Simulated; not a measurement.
**Cost against accuracy in the optics of MnO2 (model structure)**

Aim: to see which settings the spectrum of MnO2 (model structure) depends on, and what each costs. The structure is a model built here, which may or may not match a known phase.

Calculated with an electronic-structure code; DFT, PBE+U, plane-wave PAW, default files, scalar-relativistic, independent-particle optical response without local fields.

### Step 1. Starting point

The cell holds 3 atoms: 1 Mn and 2 O. Cell: a = 2.686 Å, b = 2.686 Å, c = 27.977 Å, α = 90.0°, β = 90.0°, γ = 60.0°. All S replaced by O in a single layer of MnS2. Vacuum lies along c. The height across the vacuum is the one that the program set for its solve, not the one typed.

### Step 2. Relaxation

The structure was built or cut out here, so it is relaxed before any spectrum is computed.

This step: DFT, PBE+U, plane-wave PAW, default files, scalar-relativistic, relaxation.

Contents of input.yaml:

```yaml
crystal:
  lattice:
    - [2.68587308, 0.0, 0.0]
    - [1.34293654, 2.32603431, 0.0]
    - [0.0, 0.0, 18.61412791]
  atoms:
    - { symbol: Mn, position: [0.33333333, 0.33333333, 0.5], spin: 4.0 }
    - { symbol: O, position: [0.0, 0.0, 0.55609466] }
    - { symbol: O, position: [0.66666667, 0.66666667, 0.44390534] }
  periodic: [true, true, false]
magnetization:
  spin_polarized: true
kpoints:
  mp_grid: { grid: [11, 11, 1] }
scf:
  occupations: { method: fermi_dirac, width: 0.05 }
hamiltonian:
  xc: pbe
  pseudopotentials: { kind: paw }
  hubbard: [{ species: Mn, l: d, u_eff: 3.9 }]
output:
  forces: true
  stress: true
relax:
  f_tol: 0.02
  max_steps: 50
  cell: {}
```

The run is started by

```
$ dft run input.yaml --threads 4 --pin off --max-ram 8192MiB --backend cpu --events-out ev --progress --plain --runs-dir out
```

Numbers of over 12 decimals in the logs are rounded to 6 here.

Log:

```text
[...]
F+E_penalty+E_count = -5031.21257701 eV   max|allowed force component| = 1.896e-3 eV/Å   (the final SCF, on the basis selected at the relaxed cell)
  cell:  # Å, volume = 206.4585 Å³
    - [2.919130, 0.0, 0.0]
    - [1.459565, 2.528041, 0.0]
    - [0.0, 0.0, 27.976613]
  atoms:
    - { symbol: Mn, position: [0.333333, 0.333333, 0.332673] }
    - { symbol: O, position: [0, 0, 0.366709] }
    - { symbol: O, position: [0.666667, 0.666667, 0.298637] }
[key lines of the parts left out:]
SCF converged after 10 iterations
Magnetization: 3.0000 μB (15.0000 up, 12.0000 down)
Free energy (F): -5031.212577 eV
Fermi energy:    -7.346046 eV
P = ½ c Tr σ = 0.0292 N/m
```

Elapsed: 14 s, on 4 threads of Intel Xeon 6975P-C (Granite Rapids), shared host; peak memory 0.65 GiB; 48 s of CPU time.

With the open boundary the program solves in a cell lengthened to 28.0 Å along the normal; volumes below are of that cell.

Step by step:

```
step  energy less that of the first step (eV)  largest force component (eV/Å)  volume (Å³)
   1                                   0.0000                          0.1392       174.78
   2                                  -0.4241                          0.2910       191.23
   3                                  -0.4971                          0.0795       200.93
   4                                  -0.4978                          0.0092       202.47
   5                                  -0.4977                          0.0002       202.57
  6*                                  -0.5611                          0.0051       202.57
   7                                  -0.5651                          0.0025       205.70
   8                                  -0.5647                          0.0017       206.46
  9*                                  -0.5680                          0.0019       206.46
  9*                                  -0.5680                          0.0019       206.46
```

Relaxation steps marked * repeat the geometry before them on a plane-wave basis chosen anew for their cell, so energy and pressure can jump there.

The run keeps the 12 symmetry operations that it works with, so distortions that break them were not tested.

```
cell as run  before  after  change
      a (Å)   2.686  2.919  +8.7 %
      b (Å)   2.686  2.919  +8.7 %
```

The atoms that moved most (Å, along periodic axes as changes of fractional coordinates times the final cell, across vacuum about the mean position):

```
atom     dx     dy      dz  length
  O3  0.000  0.000   0.092   0.092
  O2  0.000  0.000  -0.092   0.092
```

The relaxed structure:

```cif
data_structure
_symmetry_space_group_name_H-M 'P 1'
_symmetry_Int_Tables_number 1
_cell_length_a 2.9191
_cell_length_b 2.9191
_cell_length_c 27.9766
_cell_angle_alpha 90.000
_cell_angle_beta 90.000
_cell_angle_gamma 60.000
_cell_volume 206.46
loop_
_atom_site_label
_atom_site_type_symbol
_atom_site_fract_x
_atom_site_fract_y
_atom_site_fract_z
_atom_site_occupancy
Mn1 Mn 0.33333 0.33333 0.33267 1
O2 O 0.00000 0.00000 0.36671 1
O3 O 0.66667 0.66667 0.29864 1
```

The relaxation ends with a largest force component of 0.0019 eV/Å.

### Step 3. Spectrum

With the density converged, the vertical transitions are summed over the zone.

This step: DFT, PBE+U, plane-wave PAW, default files, scalar-relativistic, independent-particle optical response without local fields.

Contents of input.yaml:

```yaml
crystal:
  lattice:
    - [2.919130445, 0.0, 0.0]
    - [1.4595652225, 2.5280411223, 0.0]
    - [0.0, 0.0, 16.9]
  atoms:
    - { symbol: Mn, position: [0.3333333333, 0.3333333333, 0.5], spin: 4.0 }
    - { symbol: O, position: [0.0, 0.0, 0.5563435715] }
    - { symbol: O, position: [0.6666666667, 0.6666666667, 0.4436564285] }
magnetization:
  spin_polarized: true
kpoints:
  mp_grid: { grid: [10, 10, 1] }
scf:
  occupations: { method: gaussian, width: 0.02 }
hamiltonian:
  xc: pbe
  pseudopotentials: { kind: paw }
  hubbard: [{ species: Mn, l: d, u_eff: 3.9 }]
output:
  optics:
    e_range: [0, 20]
    de: 0.05
    sigma: 0.1
    nscf_kmesh: { grid: [18, 18, 1] }
    bands: { spectra_wanted_up_to: 20 }
```

Log:

```text
[...]
Crystal: 3 atoms, lattice volume = 124.717 Å³
Basis set: ecut = 420 eV, 2421 PW (Γ)
Bands: 20, of which v1, the nominal top of the filled ones, is band 14 counted from 1 (13 counted from 0)
[...]
k-points: 14 of 100
[...]
SCF 1 converged in 18 iterations: F = -5031.212576 eV  dr2 = 9.79e-13
[...]
SCF converged after 18 iterations
Magnetization: 3.0000 μB (15.0000 up, 12.0000 down)
[...]
Free energy (F): -5031.212576 eV
[...]
Fermi energy:    -3.293633 eV
[...]
(head of the table of spectra)
# eps_inf(xx yy zz) = 3.388961 3.388961 2.161245
# eps_inf_bands = all
# eps_inf_summed_bands(xx yy zz) = 3.349292 3.349292 2.119269
# eps_inf_completed(xx yy zz) = 3.388961 3.388961 2.161245
# k_sum = mesh_cells
# eps2_relative_error = 0.0008
# eps_inf_relative_error = 0.0041
# f_sum_n_eff(xx yy zz) = 12.329434 12.329434 11.965000 of n_electrons = 27.000000
# f_sum_n_eff_momentum_only(xx yy zz) = 9.501992 9.501992 9.377614
# n_bands = 48
# n_bands_set_by = photon_energy
# valid_up_to_ev = 27.103173
# evaluated_top_ev = 113.600000
# all_electron_strengths = true
# band_completion = completed
# lanczos_steps = 7
# wanted_up_to_ev = 20.000000
# change_inside_cells = 0.0011 (estimated)
```

It took 12 s on 4 threads; peak memory 1 GiB; 46 s of CPU time.

This step gave:

```
magnetization                                         : 3 μB
absolute magnetization                                : 3.626 μB
site moments                                          : 2.862, -0.1394, -0.1394 μB
static polarisability along x                         : 3.213 Å
onset (0.5 % absorbance, or the direct gap if higher) : 2.072 eV
strongest absorbance peak                             : 4.852 eV
peak absorbance                                       : 11.80 %
least direct gap on the mesh                          : 2.072 eV
bands summed                                          : 48
spectra valid up to                                   : 27.10 eV
program's estimate of the k-sum error in Im epsilon   : 0.08 %
electrons in the f-sum                                : 12.33
```

The absorbance of the free sheet, E ∥ x or y has structure finer than the step of the table below, so its rows give means over 1 eV, whole bins alone (the curve runs from 0 to 20 eV). Peaks (eV: height): 2.8: 10.8, 3.5: 10.7, 4.8: 11.8, 5.2: 9.88, 5.9: 10.2, 7.0: 7.59, 16.5: 11.3.

The absorbance of the free sheet, E ∥ x or y by photon energy; means over each step:

```
photon energy (eV)  absorbance of the free sheet, E ∥ x or y (%)
                 1                                             0
                 2                                          2.16
                 3                                          8.60
                 4                                          6.82
                 5                                          8.51
                 6                                          8.08
                 7                                          5.74
                 8                                          4.42
                 9                                          2.07
                10                                         0.897
                11                                          1.52
                12                                          1.53
                13                                          2.08
                14                                          2.66
                15                                          3.91
                16                                          6.78
                17                                          7.91
                18                                          7.38
                19                                          6.63
```

### Step 4. Biaxial strain, x +2.0 %, y +2.0 %

Deforming the cell changes overlaps and with them gaps and oscillator strengths.

Changes to input.yaml since step 3:

```diff
@@ -2,4 +2,4 @@
   lattice:
-    - [2.919130445, 0.0, 0.0]
-    - [1.4595652225, 2.5280411223, 0.0]
+    - [2.9775130539, 0.0, 0.0]
+    - [1.4887565269, 2.5786019448, 0.0]
     - [0.0, 0.0, 16.9]
```

Log:

```text
[...]
Crystal: 3 atoms, lattice volume = 129.755 Å³
Basis set: ecut = 420 eV, 2481 PW (Γ)
Bands: 20, of which v1, the nominal top of the filled ones, is band 14 counted from 1 (13 counted from 0)
[...]
k-points: 14 of 100
[...]
SCF 1 converged in 17 iterations: F = -5031.177847 eV  dr2 = 1.73e-12
[...]
SCF converged after 17 iterations
Magnetization: 3.0000 μB (15.0000 up, 12.0000 down)
[...]
Free energy (F): -5031.177847 eV
[...]
Fermi energy:    -3.487280 eV
[...]
(head of the table of spectra)
# eps_inf(xx yy zz) = 3.675527 3.675527 2.202958
# eps_inf_bands = all
# eps_inf_summed_bands(xx yy zz) = 3.637488 3.637488 2.163098
# eps_inf_completed(xx yy zz) = 3.675527 3.675527 2.202958
# k_sum = mesh_cells
# eps2_relative_error = 0.0008
# eps_inf_relative_error = 0.0040
# f_sum_n_eff(xx yy zz) = 12.327906 12.327906 12.007578 of n_electrons = 27.000000
# f_sum_n_eff_momentum_only(xx yy zz) = 9.566069 9.566069 9.475249
# n_bands = 50
# n_bands_set_by = photon_energy
# valid_up_to_ev = 27.927197
# evaluated_top_ev = 113.200000
# all_electron_strengths = true
# band_completion = completed
# lanczos_steps = 7
# wanted_up_to_ev = 20.000000
# change_inside_cells = 0.0010 (estimated)
```

Wall time 13 s (4 threads); peak memory 1.1 GiB; 49 s of CPU time.

Read-outs, printed or worked out from the files:

```
absolute magnetization                                : 3.845 μB
site moments                                          : 2.973, -0.1906, -0.1906 μB
static polarisability along x                         : 3.598 Å
onset (0.5 % absorbance, or the direct gap if higher) : 1.737 eV
strongest absorbance peak                             : 3.225 eV
peak absorbance                                       : 11.75 %
least direct gap on the mesh                          : 1.737 eV
bands summed                                          : 50
spectra valid up to                                   : 27.93 eV
```

The atoms keep their fractional positions in the strained cell; they aren't relaxed.

The absorbance of the free sheet has structure finer than the step of the table below, so its rows give means over 1 eV, whole bins alone (the curve runs from 0 to 20 eV). Peaks (eV: height): base run 2.8: 10.8, 3.5: 10.7, 4.8: 11.8, 5.2: 9.88, 5.9: 10.2, 7.0: 7.59, 16.5: 11.3; biaxial strain, x +2.0 %, y +2.0 % 2.5: 10.8, 3.2: 11.6, 4.8: 10.8, 5.2: 9.44, 6.8: 7.32, 7.5: 6.20, 16.0: 10.1.

The runs together. Table of absorbance of the free sheet by photon energy; means over each step:

```
photon energy (eV)  base run (%)  biaxial strain, x +2.0 %, y +2.0 % (%)
                 1             0                                  2.0e-4
                 2          2.16                                    4.31
                 3          8.60                                    8.91
                 4          6.82                                    4.24
                 5          8.51                                    8.34
                 6          8.08                                    7.22
                 7          5.74                                    5.40
                 8          4.42                                    4.28
                 9          2.07                                    1.25
                10         0.897                                    1.06
                11          1.52                                    1.56
                12          1.53                                    1.63
                13          2.08                                    2.22
                14          2.66                                    3.16
                15          3.91                                    4.91
                16          6.78                                    7.44
                17          7.91                                    6.82
                18          7.38                                    6.83
                19          6.63                                    6.07
```

The static polarisability goes from 3.21 to 3.60 Å, the least direct gap goes from 2.07 to 1.74 eV, the onset goes from 2.07 to 1.74 eV and the strongest peak, at 4.85 eV before, now lies at 3.23 eV (another peak of like height takes the lead), at about the same cost.

### Step 5. Functional r2SCAN

r2SCAN is a meta-GGA; through the kinetic-energy density it tends to open gaps somewhat over a GGA.

This step: DFT, r2SCAN+U, plane-wave PAW, default files, scalar-relativistic, independent-particle optical response without local fields.

Changes to input.yaml since step 4:

```diff
@@ -2,4 +2,4 @@
   lattice:
-    - [2.9775130539, 0.0, 0.0]
-    - [1.4887565269, 2.5786019448, 0.0]
+    - [2.919130445, 0.0, 0.0]
+    - [1.4595652225, 2.5280411223, 0.0]
     - [0.0, 0.0, 16.9]
@@ -16,3 +16,3 @@
 hamiltonian:
-  xc: pbe
+  xc: r2scan
   pseudopotentials: { kind: paw }
```

Log:

```text
[...]
Crystal: 3 atoms, lattice volume = 124.717 Å³
Basis set: ecut = 500 eV, 3229 PW (Γ), exchange–correlation on 96×96×500 points (64 copies of the dense FFT grid, shifted against one another)
Bands: 20, of which v1, the nominal top of the filled ones, is band 14 counted from 1 (13 counted from 0)
[...]
k-points: 14 of 100
[...]
SCF 1 converged in 28 iterations: F = -5039.324395 eV  dr2 = 7.11e-14
[...]
SCF converged after 28 iterations
Magnetization: 3.0000 μB (15.0000 up, 12.0000 down)
[...]
Free energy (F): -5039.324395 eV
[...]
Fermi energy:    -3.609052 eV
[...]
(head of the table of spectra)
# eps_inf(xx yy zz) = 3.204378 3.204378 2.067643
# eps_inf_bands = all
# eps_inf_summed_bands(xx yy zz) = 3.163847 3.163847 2.024134
# eps_inf_completed(xx yy zz) = 3.204378 3.204378 2.067643
# k_sum = mesh_cells
# eps2_relative_error = 0.0009
# eps_inf_relative_error = 0.0040
# f_sum_n_eff(xx yy zz) = 12.627543 12.627543 12.194498 of n_electrons = 27.000000
# f_sum_n_eff_momentum_only(xx yy zz) = 8.902703 8.902703 8.738079
# n_bands = 47
# n_bands_set_by = photon_energy
# valid_up_to_ev = 27.877675
# evaluated_top_ev = 118.100000
# all_electron_strengths = true
# band_completion = completed
# lanczos_steps = 8
# wanted_up_to_ev = 20.000000
# change_inside_cells = 0.0010 (estimated)
```

Wall time 26 s (4 threads); peak memory 1.4 GiB; 97 s of CPU time.

Numbers from this step:

| Item | Value |
| --- | --- |
| absolute magnetization | 3.902 μB |
| site moments | 3.005, -0.2036, -0.2036 μB |
| static polarisability along x | 2.965 Å |
| onset (0.5 % absorbance, or the direct gap if higher) | 2.085 eV |
| strongest absorbance peak | 3.604 eV |
| peak absorbance | 12.29 % |
| least direct gap on the mesh | 2.085 eV |
| bands summed | 47 |
| spectra valid up to | 27.88 eV |
| program's estimate of the k-sum error in Im epsilon | 0.09 % |
| electrons in the f-sum | 12.63 |

The absorbance of the free sheet has structure finer than the step of the table below, so its rows give means over 0.5 eV, whole bins alone (the curve runs from 0 to 20 eV). Peaks (eV: height): base run 2.75: 10.8, 3.50: 10.7, 4.85: 11.8, 5.25: 9.88, 5.90: 10.2, 6.95: 7.59, 16.50: 11.3; functional r2SCAN 2.20: 6.37, 2.85: 11.1, 3.60: 12.3, 5.75: 10.7, 6.95: 8.79, 7.95: 6.94, 17.55: 11.1.

The runs together. Absorbance of the free sheet against photon energy; means over each step:

```
photon energy (eV)  base run (%)  functional r2SCAN (%)
               1.5             0                      0
               2.0          2.58                   2.55
               2.5          6.01                   4.11
               3.0          8.39                   9.40
               3.5          9.06                   9.35
               4.0          6.12                   6.12
               4.5          5.98                   3.21
               5.0          9.66                   3.13
               5.5          8.22                   5.90
               6.0          9.25                   10.2
               6.5          5.93                   7.56
               7.0          6.75                   8.08
               7.5          4.31                   5.25
               8.0          4.15                   5.73
               8.5          4.23                   4.45
               9.0          1.63                   4.14
               9.5         0.953                   3.79
              10.0         0.767                   1.24
              10.5          1.25                  0.837
              11.0          1.61                   1.13
              11.5          1.52                   1.31
              12.0          1.52                   1.54
              12.5          1.66                   1.46
              13.0          2.15                   1.52
              13.5          2.29                   1.77
              14.0          2.64                   2.09
              14.5          3.18                   2.50
              15.0          3.92                   2.71
              15.5          5.10                   3.34
              16.0          6.16                   4.25
              16.5          9.31                   5.59
              17.0          7.51                   6.01
              17.5          7.31                   9.14
              18.0          7.25                   7.65
              18.5          7.46                   7.25
              19.0          6.48                   7.23
              19.5          6.31                   7.47
```

The static polarisability goes from 3.21 to 2.96 Å, the least direct gap goes from 2.07 to 2.09 eV, the onset goes from 2.07 to 2.09 eV and the strongest peak goes from 4.85 to 3.60 eV, at 2.1 times the base run's time.

### Step 6. The ladder

Times are for 4 threads of Intel Xeon 6975P-C (Granite Rapids), shared host. The runs compared:

```
no.                                 run  static polarisability along x (Å)  strongest absorbance peak (eV)  onset (0.5 % absorbance, or the direct gap if higher) (eV)  time  memory (GiB)
  1                            spectrum                              3.213                           4.852                                                       2.072  12 s           1.0
  2  biaxial strain, x +2.0 %, y +2.0 %                              3.598                           3.225                                                       1.737  13 s           1.1
  3                   functional r2SCAN                              2.965                           3.604                                                       2.085  26 s           1.4
```

### Step 7. Summary of results

```json
{
 "static polarisability along x": "3.21 Å",
 "onset (0.5 % absorbance, or the direct gap if higher)": "2.07 eV",
 "strongest absorbance peak": "4.85 eV",
 "peak absorbance": "11.8 %"
}
```

**Reading.** The static polarisability moves most in “biaxial strain, x +2.0 %, y +2.0 %” (+12 %) and “functional r2SCAN” (-8 %). Lines 0.1 eV wide carry a tail of absorption under the direct gap, past the threshold already at 1.94 eV. Across the runs of step 6 the static polarisability along x runs from 2.96 Å (functional r2SCAN) to 3.60 Å (biaxial strain, x +2.0 %, y +2.0 %), while the wall time spans a factor of 2.1. Excitons and phonon-assisted transitions are missing, and so are local fields. In the base run ε includes the program's bounded estimate of what the bands above those summed add. The magnetic state comes from one start and need not be the lowest. In the base run the cell is 16.9 Å high, and the in-plane polarisability is (ε − 1) times that height over 4π; a run in another cell uses its own height.

[Logs are printed without paths, hosts, clocks, repeated set-up lines and the standing remarks that a program may print on its own settings, such as how far it seeks lower states.]

[Hosts, paths, dates, database ids (printed as entryN), source tags and the programs' standing remarks are cut or masked in the printed files.]
